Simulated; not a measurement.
## GaBO3 (R-3c): V_B-V_O, q = −1

Aim: the structure, spin and electronic states of V_B-V_O in GaBO3 (R-3c) with charge −1. The model is a cell of 80 host atoms with 1 B and 1 O taken out.

Main program and level: unnamed code; plane-wave PAW DFT, PBEsol; relaxation and single points of a defect supercell at fixed charge in a uniform background.

## (1) Starting point

The cell holds 78 atoms: 16 Ga, 15 B and 47 O. Its edges and angles: a = 10.832 Å, b = 10.832 Å, c = 10.832 Å, α = 50.1°, β = 50.1°, γ = 50.1°. It derives from GaBO3 (space group R-3c). Nearest the centre at fractional (0.625, 0.550, 0.200): O25 at 1.83 Å, O75 at 1.83 Å, Ga41 at 2.39 Å, Ga70 at 2.39 Å, O28 at 2.72 Å, O66 at 2.72 Å, O48 at 2.77 Å, O68 at 2.77 Å. The cell carries charge −1.

Structure file:

```xyz
78
Lattice="4.5849 2.6471 9.4498 -4.5849 2.6471 9.4498 0.0000 -5.2942 9.4498" Properties=species:S:1:pos:R:3 pbc="T T T"
Ga    0.0000    0.0000    7.0874
Ga    0.0000    0.0000    0.0000
B     0.0000    0.0000    3.5437
B     0.0000    0.0000   10.6311
O     0.9120    1.3235    8.2686
O    -1.6022    0.1281    8.2686
O     0.6902   -1.4516    8.2686
O     1.6022   -0.1281    5.9062
O    -0.6902    1.4516    5.9062
O    -0.9120   -1.3235    5.9062
Ga    0.0000   -2.6471   11.8123
Ga    0.0000   -2.6471    4.7249
B     0.0000   -2.6471    8.2686
B     0.0000   -2.6471   15.3560
O     0.9120   -1.3235   12.9935
O    -1.6022   -2.5190   12.9935
O     0.6902   -4.0987   12.9935
O     1.6022   -2.7752   10.6311
O    -0.6902   -1.1955   10.6311
O    -0.9120   -3.9706   10.6311
Ga   -2.2925    1.3235   11.8123
Ga   -2.2925    1.3235    4.7249
B    -2.2925    1.3235    8.2686
B    -2.2925    1.3235   15.3560
O    -1.3804    2.6471   12.9935
O    -3.8947    1.4516   12.9935
O    -1.6022   -0.1281   12.9935
O    -0.6902    1.1955   10.6311
O    -2.9827    2.7752   10.6311
O    -3.2045    0.0000   10.6311
Ga   -2.2925   -1.3235   16.5372
Ga   -2.2925   -1.3235    9.4498
B    -2.2925   -1.3235   12.9935
B    -2.2925   -1.3235   20.0809
O    -1.3804    0.0000   17.7185
O    -3.8947   -1.1955   17.7185
O    -1.6022   -2.7752   17.7185
O    -0.6902   -1.4516   15.3560
O    -2.9827    0.1281   15.3560
O    -3.2045   -2.6471   15.3560
Ga    2.2925    1.3235   11.8123
Ga    2.2925    1.3235    4.7249
B     2.2925    1.3235    8.2686
B     2.2925    1.3235   15.3560
O     3.2045    2.6471   12.9935
O     2.9827   -0.1281   12.9935
O     3.8947    1.1955   10.6311
O     1.6022    2.7752   10.6311
O     1.3804    0.0000   10.6311
Ga    2.2925   -1.3235   16.5372
Ga    2.2925   -1.3235    9.4498
B     2.2925   -1.3235   12.9935
B     2.2925   -1.3235   20.0809
O     3.2045    0.0000   17.7185
O     0.6902   -1.1955   17.7185
O     2.9827   -2.7752   17.7185
O     3.8947   -1.4516   15.3560
O     1.6022    0.1281   15.3560
O     1.3804   -2.6471   15.3560
Ga    0.0000    2.6471   16.5372
Ga    0.0000    2.6471    9.4498
B     0.0000    2.6471   20.0809
O     0.9120    3.9706   17.7185
O    -1.6022    2.7752   17.7185
O     0.6902    1.1955   17.7185
O     1.6022    2.5190   15.3560
O    -0.6902    4.0987   15.3560
O    -0.9120    1.3235   15.3560
Ga    0.0000    0.0000   21.2622
Ga    0.0000    0.0000   14.1748
B     0.0000    0.0000   17.7185
B     0.0000    0.0000   24.8058
O     0.9120    1.3235   22.4434
O    -1.6022    0.1281   22.4434
O     0.6902   -1.4516   22.4434
O     1.6022   -0.1281   20.0809
O    -0.6902    1.4516   20.0809
O    -0.9120   -1.3235   20.0809
```

Screening for the image-charge correction: ε∞ = (3.90, 3.90, 3.48), ε0 = (10.39, 10.39, 11.08), computed on the host (DFPT, PBEsol).

The cell's shortest repeat is 9.2 Å.

Spin is on, and the cell's moment is fixed at 2 μB.

## (2) Relaxation, PBEsol

Each atom starts 0.05 Å or so off its site in a random direction: a symmetric start keeps its symmetry, and would miss off-centre moves and Jahn–Teller distortions. Forces are taken at one point at (¼, ¼, ¼). The cell holds 1 electron more than the neutral one, with a uniform background that keeps it neutral on the whole. The moment is locked at 2 μB to get this spin state; other moments, where tried, are runs of their own.

File qm1_M2.relax/input.yaml:

```yaml
crystal:
  lattice:
    - [2.29245231, 1.32354796, 4.72492267]
    - [-2.29245231, 1.32354796, 4.72492267]
    - [0.0, -2.64709591, 4.72492267]
  atoms:
    - { symbol: Ga, position: [0.5, 0.5, 0.5] }
    - { symbol: Ga, position: [0.0, 0.0, 0.0] }
    - { symbol: B, position: [0.25, 0.25, 0.25] }
    - { symbol: B, position: [0.75, 0.75, 0.75] }
    - { symbol: O, position: [0.94892307, 0.55107693, 0.25] }
    - { symbol: O, position: [0.25, 0.94892307, 0.55107693] }
    - { symbol: O, position: [0.55107693, 0.25, 0.94892307] }
    - { symbol: O, position: [0.75, 0.05107693, 0.44892307] }
    - { symbol: O, position: [0.44892307, 0.75, 0.05107693] }
    - { symbol: O, position: [0.05107693, 0.44892307, 0.75] }
  supercell: [2, 2, 2]
  defects: [{ vacancy: 62 }, { vacancy: 45 }]
total_charge: -1
basis:
  ecutwfc: 420
  xc_grid: 2
hamiltonian:
  xc: pbesol
kpoints:
  mp_grid: { grid: [1, 1, 1], shift: [0.25, 0.25, 0.25] }
magnetization:
  spin_polarized: true
  initial_magnetization: 2
  spin_locking: { lock_magnetization: hard }
scf:
  occupations: { method: fixed }
  max_iter: 60
output:
  forces: true
  charged_corrections:
    epsilon: [3.9, 3.9, 3.48]
    static_epsilon: [10.39, 10.39, 11.08]
    defect_position: [0.625, 0.549731, 0.200269]
relax:
  f_tol: 0.02
  max_steps: 80
  random_displacement: { amplitude: 0.05, seed: 6868 }
checkpoint:
  write: "../qm1_M2.relax.run"
  compress: false
  write_wavefunctions: true
  write_every: 100000
```

Launch:

```bash
dft run input.yaml --threads 4 --pin off --max-ram 14131MiB --backend cpu --events-out ev --progress --plain --runs-dir out
```

Numbers of over 12 decimals in the logs are rounded to 6 here.

Output:

```text
[... repeated set-up lines and file paths are left out, and long positions are rounded to six places ...]
Engine: dft, aarch64-unknown-linux-gnu
Pseudopotentials: kind: paw
Pseudopotential: Ga, paw, valence charge 13, recommended cutoff 420 eV (normal), Ga.paw
Pseudopotential: B, paw, valence charge 3, recommended cutoff 420 eV (normal), B.paw
Pseudopotential: O, paw, valence charge 6, recommended cutoff 420 eV (normal), O.paw
Functional definition: PBEsol
  exchange = pbesol_x
  correlation = pbesol_c
Crystal: 78 atoms, lattice volume = 688.139 Å³
Basis set: ecut = 420 eV, 13447 PW (Γ), exchange–correlation on 150×150×150 points (8 copies of the dense FFT grid, shifted against one another)
Bands: 347, of which v1, the nominal top of the filled ones, is band 268 counted from 1 (267 counted from 0)
Symmetry: 1 space group operations
k-points: 1
Non-local potential: Ga, projectors of the file, l = 0: 2, l = 1: 2, l = 2: 3, l = 3: 1
Non-local potential: B, projectors of the file, l = 0: 2, l = 1: 2, l = 2: 1
Non-local potential: O, projectors of the file, l = 0: 2, l = 1: 2, l = 2: 1
PAW form: soft (Blöchl's): semilocal exchange-correlation on the pseudo side does not see the compensation charge
PAW frozen core: Ga, regenerated for the run's functional, and the local potential with it (the file was generated under x = pbe(κ = 0.804, μ = 0.219515), c = pbe(β = 0.066725))
PAW frozen core: B, regenerated for the run's functional, and the local potential with it (the file was generated under x = pbe(κ = 0.804, μ = 0.219515), c = pbe(β = 0.066725))
PAW frozen core: O, regenerated for the run's functional, and the local potential with it (the file was generated under x = pbe(κ = 0.804, μ = 0.219515), c = pbe(β = 0.066725))
PAW one-centre angular grid: Ga, 590 points (default); XC on 64 Gauss nodes
PAW one-centre angular grid: B, 110 points (default); XC on 64 Gauss nodes
PAW one-centre angular grid: O, 110 points (default); XC on 64 Gauss nodes
Initial density: superposition of atomic densities (chi_scale 0.1, normalization cell, long waves kept (reshape's long-wave potential 0.16 eV rms))
Starting moments: Σ|m| = 2 μB on 78 of 78 sites
Initial wavefunctions: pseudopotential atomic-orbital guess
Functional: x = pbesol(κ = 0.804, μ = 0.123457), c = pbesol(β = 0.046)
SCF iter   1: F=—  HF=-88591.585359 eV  |F-HF|=—  |Δ(HF+E_count)|=         —  Δρ=6.32e-2 (↑5.85e-2 ↓6.32e-2)  dr2=5.40e1  dr2_m=6.51e-1  M=2.000 μB ∫|m|=2.057 μB  β_m=0.30  ethr=3.10e-3  ⟨swp⟩=5.0  Hψ=1948  notcnv=0  defer=152
preconditioner: auto → Resta (q_TF=auto, 2.617 Å⁻¹)  ε∞=3.9  [insulator: Δε(μ)=0.634 eV  Ē_g=19.160 eV  n_scr=210 (ndim 8)  ℏωp=32.8 eV  f_vac=0.003  ε∞_Penn≈3.9]
spin=Collinear: Resta preconditioning applied to the charge; magnetization (m = ρ↑ − ρ↓) channel mixes plain (no charge-response kernel on spin).
SCF iter   2: F=—  HF=-88579.994692 eV  |F-HF|=—  |Δ(HF+E_count)|=    1.16e1  Δρ=4.10e-2 (↑3.78e-2 ↓4.10e-2)  dr2=2.17e1  dr2_m=3.52e-1  M=2.000 μB ∫|m|=2.059 μB  β_m=0.53  ethr=3.10e-3  ⟨swp⟩=2.0  Hψ=1168  notcnv=0  defer=150
SCF iter   3: F=—  HF=-88572.535198 eV  |F-HF|=—  |Δ(HF+E_count)|=    7.46e0  Δρ=1.27e-2 (↑9.25e-3 ↓1.27e-2)  dr2=2.24e0  dr2_m=9.29e-2  M=2.000 μB ∫|m|=2.096 μB  β_m=0.58  ethr=3.10e-3  ⟨swp⟩=2.0  Hψ=991  notcnv=0  defer=150
SCF iter   4: F=—  HF=-88572.366282 eV  |F-HF|=—  |Δ(HF+E_count)|=   1.69e-1  Δρ=1.39e-2 (↑5.04e-3 ↓1.39e-2)  dr2=2.42e0  dr2_m=1.79e-1  M=2.000 μB ∫|m|=2.125 μB  β_m=0.46  ethr=4.19e-4  ⟨swp⟩=3.0  Hψ=1171  notcnv=0  defer=153
SCF iter   5: F=—  HF=-88572.109829 eV  |F-HF|=—  |Δ(HF+E_count)|=   2.56e-1  Δρ=2.27e-3 (↑2.06e-3 ↓2.27e-3)  dr2=8.66e-2  dr2_m=2.60e-3  M=2.000 μB ∫|m|=2.124 μB  β_m=0.70  ethr=4.19e-4  ⟨swp⟩=2.5  Hψ=996  notcnv=0  defer=154
SCF iter   6: F=—  HF=-88572.158168 eV  |F-HF|=—  |Δ(HF+E_count)|=   4.83e-2  Δρ=8.85e-4 (↑7.62e-4 ↓8.85e-4)  dr2=1.44e-2  dr2_m=8.72e-5  M=2.000 μB ∫|m|=2.132 μB  β_m=0.67  ethr=1.62e-5  ⟨swp⟩=2.5  Hψ=1169  notcnv=0  defer=154
SCF iter   7: F=—  HF=-88572.156095 eV  |F-HF|=—  |Δ(HF+E_count)|=   2.07e-3  Δρ=4.63e-4 (↑2.40e-4 ↓4.63e-4)  dr2=1.95e-3  dr2_m=2.11e-4  M=2.000 μB ∫|m|=2.134 μB  β_m=0.62  ethr=2.70e-6  ⟨swp⟩=2.5  Hψ=996  notcnv=0  defer=154
SCF iter   8: F=—  HF=-88572.157230 eV  |F-HF|=—  |Δ(HF+E_count)|=   1.13e-3  Δρ=1.87e-4 (↑8.28e-5 ↓1.87e-4)  dr2=2.52e-4  dr2_m=4.13e-5  M=2.000 μB ∫|m|=2.134 μB  β_m=0.81  ethr=3.64e-7  ⟨swp⟩=2.0  Hψ=992  notcnv=0  defer=151
SCF iter   9: F=—  HF=-88572.157420 eV  |F-HF|=—  |Δ(HF+E_count)|=   1.90e-4  Δρ=5.99e-5 (↑5.99e-5 ↓5.88e-5)  dr2=7.28e-5  dr2_m=3.14e-7  M=2.000 μB ∫|m|=2.134 μB  β_m=0.68  ethr=4.70e-8  ⟨swp⟩=2.0  Hψ=992  notcnv=0  defer=154
SCF iter  10: F=-88572.157405 eV  HF=-88572.157403 eV  |F-HF|=1.67e-6  |Δ(HF+E_count)|=   1.71e-5  Δρ=1.34e-5 (↑1.34e-5 ↓1.27e-5)  dr2=3.06e-6  dr2_m=1.29e-7  M=2.000 μB ∫|m|=2.134 μB  ethr=1.87e-9  ⟨swp⟩=2.0  Hψ=2239  notcnv=0
SCF 1 converged in 10 iterations: F = -88572.157405 eV  dr2 = 3.06e-6
  greatest PAW one-centre occupation: 0.998 electrons in one spin orbital (limit 2), on the Ga atom at site 30 (counted from 0), in its partial waves of l = 2
relax step   1: F+E_penalty+E_count = -88572.15740493 eV  Δ(F+E_penalty+E_count) = +0.000e0 eV  max|allowed force component| = 4.257e0 eV/Å  Δτ_max = 0.0000 Å  (10 SCF iters, dr2 threshold 1.00e-5 eV, accepted)
[... the SCF cycles and remarks between the steps are left out from here to the last step ...]
relax step   2: F+E_penalty+E_count = -88574.40679047 eV  Δ(F+E_penalty+E_count) = -2.249e0 eV  max|allowed force component| = 2.303e0 eV/Å  Δτ_max = 0.0787 Å  (6 SCF iters, dr2 threshold 1.00e-4 eV, accepted)
relax step   3: F+E_penalty+E_count = -88575.23105079 eV  Δ(F+E_penalty+E_count) = -8.243e-1 eV  max|allowed force component| = 6.987e-1 eV/Å  Δτ_max = 0.1139 Å  (6 SCF iters, dr2 threshold 1.00e-4 eV, accepted)
relax step   4: F+E_penalty+E_count = -88575.37447200 eV  Δ(F+E_penalty+E_count) = -1.434e-1 eV  max|allowed force component| = 1.672e-1 eV/Å  Δτ_max = 0.1319 Å  (6 SCF iters, dr2 threshold 4.49e-5 eV, accepted)
relax step   5: F+E_penalty+E_count = -88575.38495040 eV  Δ(F+E_penalty+E_count) = -1.048e-2 eV  max|allowed force component| = 8.648e-2 eV/Å  Δτ_max = 0.0190 Å  (7 SCF iters, dr2 threshold 1.75e-6 eV, accepted)
relax step   6: F+E_penalty+E_count = -88575.38606209 eV  Δ(F+E_penalty+E_count) = -1.112e-3 eV  max|allowed force component| = 2.421e-2 eV/Å  Δτ_max = 0.0147 Å  (6 SCF iters, dr2 threshold 4.67e-7 eV, accepted)
SCF iter   1: F=—  HF=-88575.385119 eV  |F-HF|=—  |Δ(HF+E_count)|=         —  Δρ=1.72e-4 (↑1.37e-4 ↓1.72e-4)  dr2=1.74e-4  dr2_m=3.29e-5  M=2.000 μB ∫|m|=2.134 μB  β_m=0.30  ethr=2.75e-7  ⟨swp⟩=4.0  Hψ=1414  notcnv=0  defer=154
SCF iter   2: F=—  HF=-88575.385094 eV  |F-HF|=—  |Δ(HF+E_count)|=   2.54e-5  Δρ=1.21e-4 (↑9.58e-5 ↓1.21e-4)  dr2=8.23e-5  dr2_m=1.73e-5  M=2.000 μB ∫|m|=2.134 μB  β_m=0.63  ethr=3.25e-8  ⟨swp⟩=1.5  Hψ=719  notcnv=0  defer=146
SCF iter   3: F=—  HF=-88575.386186 eV  |F-HF|=—  |Δ(HF+E_count)|=   1.09e-3  Δρ=5.49e-5 (↑1.80e-5 ↓5.49e-5)  dr2=3.42e-5  dr2_m=3.17e-6  M=2.000 μB ∫|m|=2.134 μB  β_m=0.49  ethr=1.54e-8  ⟨swp⟩=2.0  Hψ=994  notcnv=0  defer=146
SCF iter   4: F=—  HF=-88575.386183 eV  |F-HF|=—  |Δ(HF+E_count)|=   3.06e-6  Δρ=1.24e-5 (↑7.54e-6 ↓1.24e-5)  dr2=1.68e-6  dr2_m=2.08e-7  M=2.000 μB ∫|m|=2.134 μB  β_m=0.60  ethr=6.38e-9  ⟨swp⟩=2.0  Hψ=993  notcnv=0  defer=146
SCF iter   5: F=—  HF=-88575.386184 eV  |F-HF|=—  |Δ(HF+E_count)|=   3.74e-7  Δρ=3.78e-6 (↑3.75e-6 ↓3.78e-6)  dr2=2.77e-7  dr2_m=1.22e-8  M=2.000 μB ∫|m|=2.134 μB  β_m=0.62  ethr=3.14e-10  ⟨swp⟩=2.0  Hψ=994  notcnv=0  defer=146
SCF iter   6: F=-88575.386183 eV  HF=-88575.386183 eV  |F-HF|=3.75e-9  |Δ(HF+E_count)|=   1.48e-8  Δρ=9.95e-7 (↑9.03e-7 ↓9.95e-7)  dr2=1.90e-8  dr2_m=4.05e-10  M=2.000 μB ∫|m|=2.134 μB  ethr=1.87e-11  ⟨swp⟩=3.5  Hψ=1754  notcnv=0
SCF 7 converged in 6 iterations: F = -88575.386183 eV  dr2 = 1.90e-8
relax step   7: F+E_penalty+E_count = -88575.38618349 eV  Δ(F+E_penalty+E_count) = -1.214e-4 eV  max|allowed force component| = 2.991e-3 eV/Å  Δτ_max = 0.0027 Å  (6 SCF iters, accepted)
NSCF: frozen V_eff on 1 k-points
the band table was solved once a step of the walk had ended and its energy, with any forces and stress, was formed, with the checks that follow a solve (2913 applications of the Hamiltonian). They found nothing against the state; [...]
SCF converged after 6 iterations
Stability checked in part: among states of this total moment the steps that led to this state did not find it unstable. No probe was made; neither looks for a lower state of another moment (fixed_total_moment; see scf.lower_state_search)
Magnetization: 2.0000 μB (269.0000 up, 267.0000 down)
Absolute magnetization: 2.0994 μB (∫|ρ↑−ρ↓|, with the PAW one-centre terms)
Spin contamination: 0.0053 ħ² per cell (⟨S²⟩ above its minimum at these occupations)
Per-site moments (μB) at R_I (Å): [(0.000830471, 0.812055), (0.000349903, 0.813993), (0.00136729, 0.567423), [... 75 left out ...]
Free energy (F): -88575.386183 eV
Harris-Foulkes:  -88575.386183 eV  (|F-HF|=3.75e-9)
Internal energy: -88575.386183 eV  (E = F + TS)
E sigma→0 (E₀):  -88575.386183 eV
Fermi energy:    9.534518 (↑ 10.292556, ↓ 7.947430) eV
--- Per-component energies (eV) ---
  E_band       = -700.243985
  E_kinetic    = 10890.613003
  E_local      = -44804.794384  (includes V_loc(G=0)·N_el)
  E_nonlocal   = 9428.212041
  E_hartree    = 19138.371301
  E_xc         = -4966.311859
  E_vxc        = -5859.748287  (∫ρ·V_xc dr)
  E_paw        = -39689.839566  (= ΣΔE_a)
  E_vpaw       = -8631.384412  (= ΣTr[D̂ρ^β])
  E_aug_tail   = 0.115898  (compensation charges beyond the density's cutoff)
  E_ewald      = -38587.439457
  E_core_change = 15.686841  (= ΣΔE_core)
  E_smearing   = -0.000000  (= −TS)
  E_closure    = 0.000000  (closes the sum)
  E_deformation_potential = -16.736983  (in the stress; not in F)
  Σ components = -88575.386183   (vs F -88575.386183, Δ=0.00e0)
--- Forces (eV/Å), atoms counted from 1 ---
  atom   1  Ga     0.00131220    -0.00004463    -0.00002084
  atom   2  Ga    -0.00089427     0.00034761     0.00071138
  [... 22 atoms left out ...]
  atom  25  O      0.00176447    -0.00106329    -0.00229191
  [... 1 atom left out ...]
  atom  27  O      0.00285478     0.00184385     0.00144504
  atom  28  O     -0.00111259    -0.00061701     0.00112609
  [... 12 atoms left out ...]
  atom  41  Ga    -0.00075954     0.00024380     0.00144067
  [... 3 atoms left out ...]
  atom  45  O      0.00041522    -0.00018096    -0.00077719
  [... 2 atoms left out ...]
  atom  48  O     -0.00011845     0.00299078    -0.00251071
  [... 17 atoms left out ...]
  atom  66  O     -0.00001614    -0.00009084     0.00006069
  [... 1 atom left out ...]
  atom  68  O      0.00071425    -0.00009785     0.00016268
  [... 1 atom left out ...]
  atom  70  Ga    -0.00123560    -0.00213154     0.00014950
  [... 4 atoms left out ...]
  atom  75  O     -0.00061608    -0.00093538     0.00130542
  [... 3 atoms left out ...]
  max |Σ_I F_I| component: 2.01e-5 eV/Å
--- Charged-cell corrections in eV (Makov–Payne, q = -1.000 e, ε = [10.390, 10.390, 11.080]) ---
  F (periodic)     = -88575.386183  (uncorrected; the corrections below are reported, never added to it)
  E_corr1          = +0.220341  (monopole, q²α_M/2ε̄L, of the cell on which ε is isotropic)
  F Makov-Payne    = -88575.165843  (F + E_corr1; no measured alignment; for a localised charge, not one spread in a band: unchecked)
  no potential alignment in this run, which stands beside a crystal: run the host's input off dft write-host-input, and read the two finished runs by dft place-levels (neither reads a slab, a wire or a sheet, whose cell leaves a vacuum)
--- Band table (eV) ---
  k-point 0 ↑: bands = ["-12.6067", "-12.2468", "-11.7664", "-11.7460", [... 339 left out ...] "20.1080", "20.1352", "20.2799", "20.3343"]
  k-point 0 ↓: bands = ["-12.5956", "-12.2290", "-11.7510", "-11.7374", [... 339 left out ...] "20.1438", "20.1968", "20.3287", "20.3605"]
--- Relaxed structure (7 steps of the walk, 7 accepted, 0 SCFs on fresh bases) ---
  F+E_penalty+E_count = -88575.38618349 eV   max|allowed force component| = 2.991e-3 eV/Å
  atoms:
    - { symbol: Ga, position: [0.250290, 0.249945, 0.248415] }
    - { symbol: Ga, position: [0.000587, -0.001430, 0.000402] }
    [... 22 atoms left out ...]
    - { symbol: O, position: [0.472557, 0.779320, 0.129549] }
    [... 1 atom left out ...]
    - { symbol: O, position: [0.278253, 0.624461, 0.471477] }
    - { symbol: O, position: [0.382001, 0.521881, 0.224654] }
    [... 12 atoms left out ...]
    - { symbol: Ga, position: [0.752190, 0.247944, 0.245768] }
    [... 3 atoms left out ...]
    - { symbol: O, position: [0.972768, 0.277672, 0.124745] }
    [... 2 atoms left out ...]
    - { symbol: O, position: [0.725047, 0.370814, 0.023237] }
    [... 17 atoms left out ...]
    - { symbol: O, position: [0.869149, 0.524481, 0.227261] }
    [... 1 atom left out ...]
    - { symbol: O, position: [0.526089, 0.726027, 0.378321] }
    [... 1 atom left out ...]
    - { symbol: Ga, position: [0.499083, 0.503399, 0.500923] }
    [... 4 atoms left out ...]
    - { symbol: O, position: [0.778551, 0.619603, 0.969895] }
    [... 3 atoms left out ...]
```

Run time: 3 min. Hardware: 4 threads of Arm Neoverse V1, shared host; peak memory 3 GiB; 12 min of CPU time.

The steps of the relaxation:

| step | energy less that of the first step (eV) | largest force component (eV/Å) |
| --- | --- | --- |
| 1 | 0.0000 | 4.2573 |
| 2 | -2.2494 | 2.3028 |
| 3 | -3.0736 | 0.6987 |
| 4 | -3.2171 | 0.1672 |
| 5 | -3.2275 | 0.0865 |
| 6 | -3.2287 | 0.0242 |
| 7 | -3.2288 | 0.0030 |

The atoms that moved most (Å, from the sites as typed, ahead of the random displacement, the mean shift of all atoms taken out):

| atom | dx | dy | dz | length |
| --- | --- | --- | --- | --- |
| Ga21 | 0.068 | 0.084 | 0.042 | 0.116 |
| Ga22 | -0.107 | -0.017 | -0.042 | 0.116 |
| Ga69 | 0.009 | -0.070 | 0.044 | 0.083 |
| Ga42 | 0.056 | -0.042 | -0.044 | 0.083 |
| O25 | -0.031 | -0.021 | 0.063 | 0.074 |
| O75 | 0.033 | 0.016 | -0.063 | 0.073 |
| O28 | 0.044 | 0.006 | 0.036 | 0.057 |
| O66 | -0.027 | -0.035 | -0.036 | 0.057 |

The largest force component ends at 0.0030 eV/Å, within the tolerance of 0.02 eV/Å. The energy fell by 3.23 eV, counted from the randomly displaced start.

Neighbours of the ideal centre at the end:

| atom | distance (Å) |
| --- | --- |
| O25 | 1.846 |
| O75 | 1.852 |
| Ga70 | 2.408 |
| Ga41 | 2.419 |
| O28 | 2.667 |
| O66 | 2.667 |
| O68 | 2.822 |
| O48 | 2.831 |
| Ga21 | 2.879 |
| Ga22 | 2.886 |

[end of part 1 of 3]

[Logs are printed without paths, hosts, clocks, repeated set-up lines and the standing remarks that a program may print on its own settings, such as how far it seeks lower states.]

[Hosts, paths, dates, database ids (printed as entryN), source tags and the programs' standing remarks are cut or masked in the printed files.]

[A defect's name tells the site on which it was built; relaxed atoms can leave that site.]

[For some hosts the program warned that the k-mesh of the response run may be too coarse for force constants and the static dielectric constant; such warnings are not shown here.]
